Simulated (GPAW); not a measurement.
Planning a run of GPAW 26.7.0 on KI (Fm-3m). The input:

```python
import json
import numpy as np
from gpaw.mpi import world
from gpaw import GPAW

calc = GPAW('gs.gpw').fixed_density(kpts={'size': (6, 6, 6), 'gamma': True},
    nbands=113,
    convergence={'bands': 97},
    txt='nscf.txt')
calc.write('full.gpw', mode='all')
res = {}
kpts = calc.get_ibz_k_points()
res['kpts'] = kpts
res['eigenvalues'] = [calc.get_eigenvalues(kpt=k) for k in range(len(kpts))]
res['n_electrons'] = calc.get_number_of_electrons()

if world.rank == 0:
    with open('result.json', 'w') as f:
        json.dump(res, f, default=lambda x: x.tolist())
```

```sh
mpirun -n 4 gpaw python run.py
```

The stored states that it reads are on a 6×6×6 mesh. The structure is cubic, space group Fm-3m (No. 225). Conventional cell: a = 7.066 Å, b = 7.066 Å, c = 7.066 Å, α = 90.00°, β = 90.00°, γ = 90.00°. K has 6 I at 3.53 Å nearest. Nearest to I lie 6 K at 3.53 Å. Farther neighbours and most contacts between anions are not listed.

Question: Estimate wall time and host memory on 4 MPI ranks of Arm Neoverse V2, shared host.

It took 22 s; on shared hardware allow 11 s to 44 s. Peak host memory was 0.75 GiB.

[Paths, hosts, dates, memory and timing lines, banners, echoed tables and standing remarks are left out of the program output.]

[Logs are printed without paths, hosts, clocks, repeated set-up lines and the standing remarks that a program may print on its own settings, such as how far it seeks lower states.]

[Runs of the session that timed out or met a known fault of the program may be left out.]

[Hosts, paths, dates, database ids (printed as entryN), source tags and the programs' standing remarks are cut or masked in the printed files.]
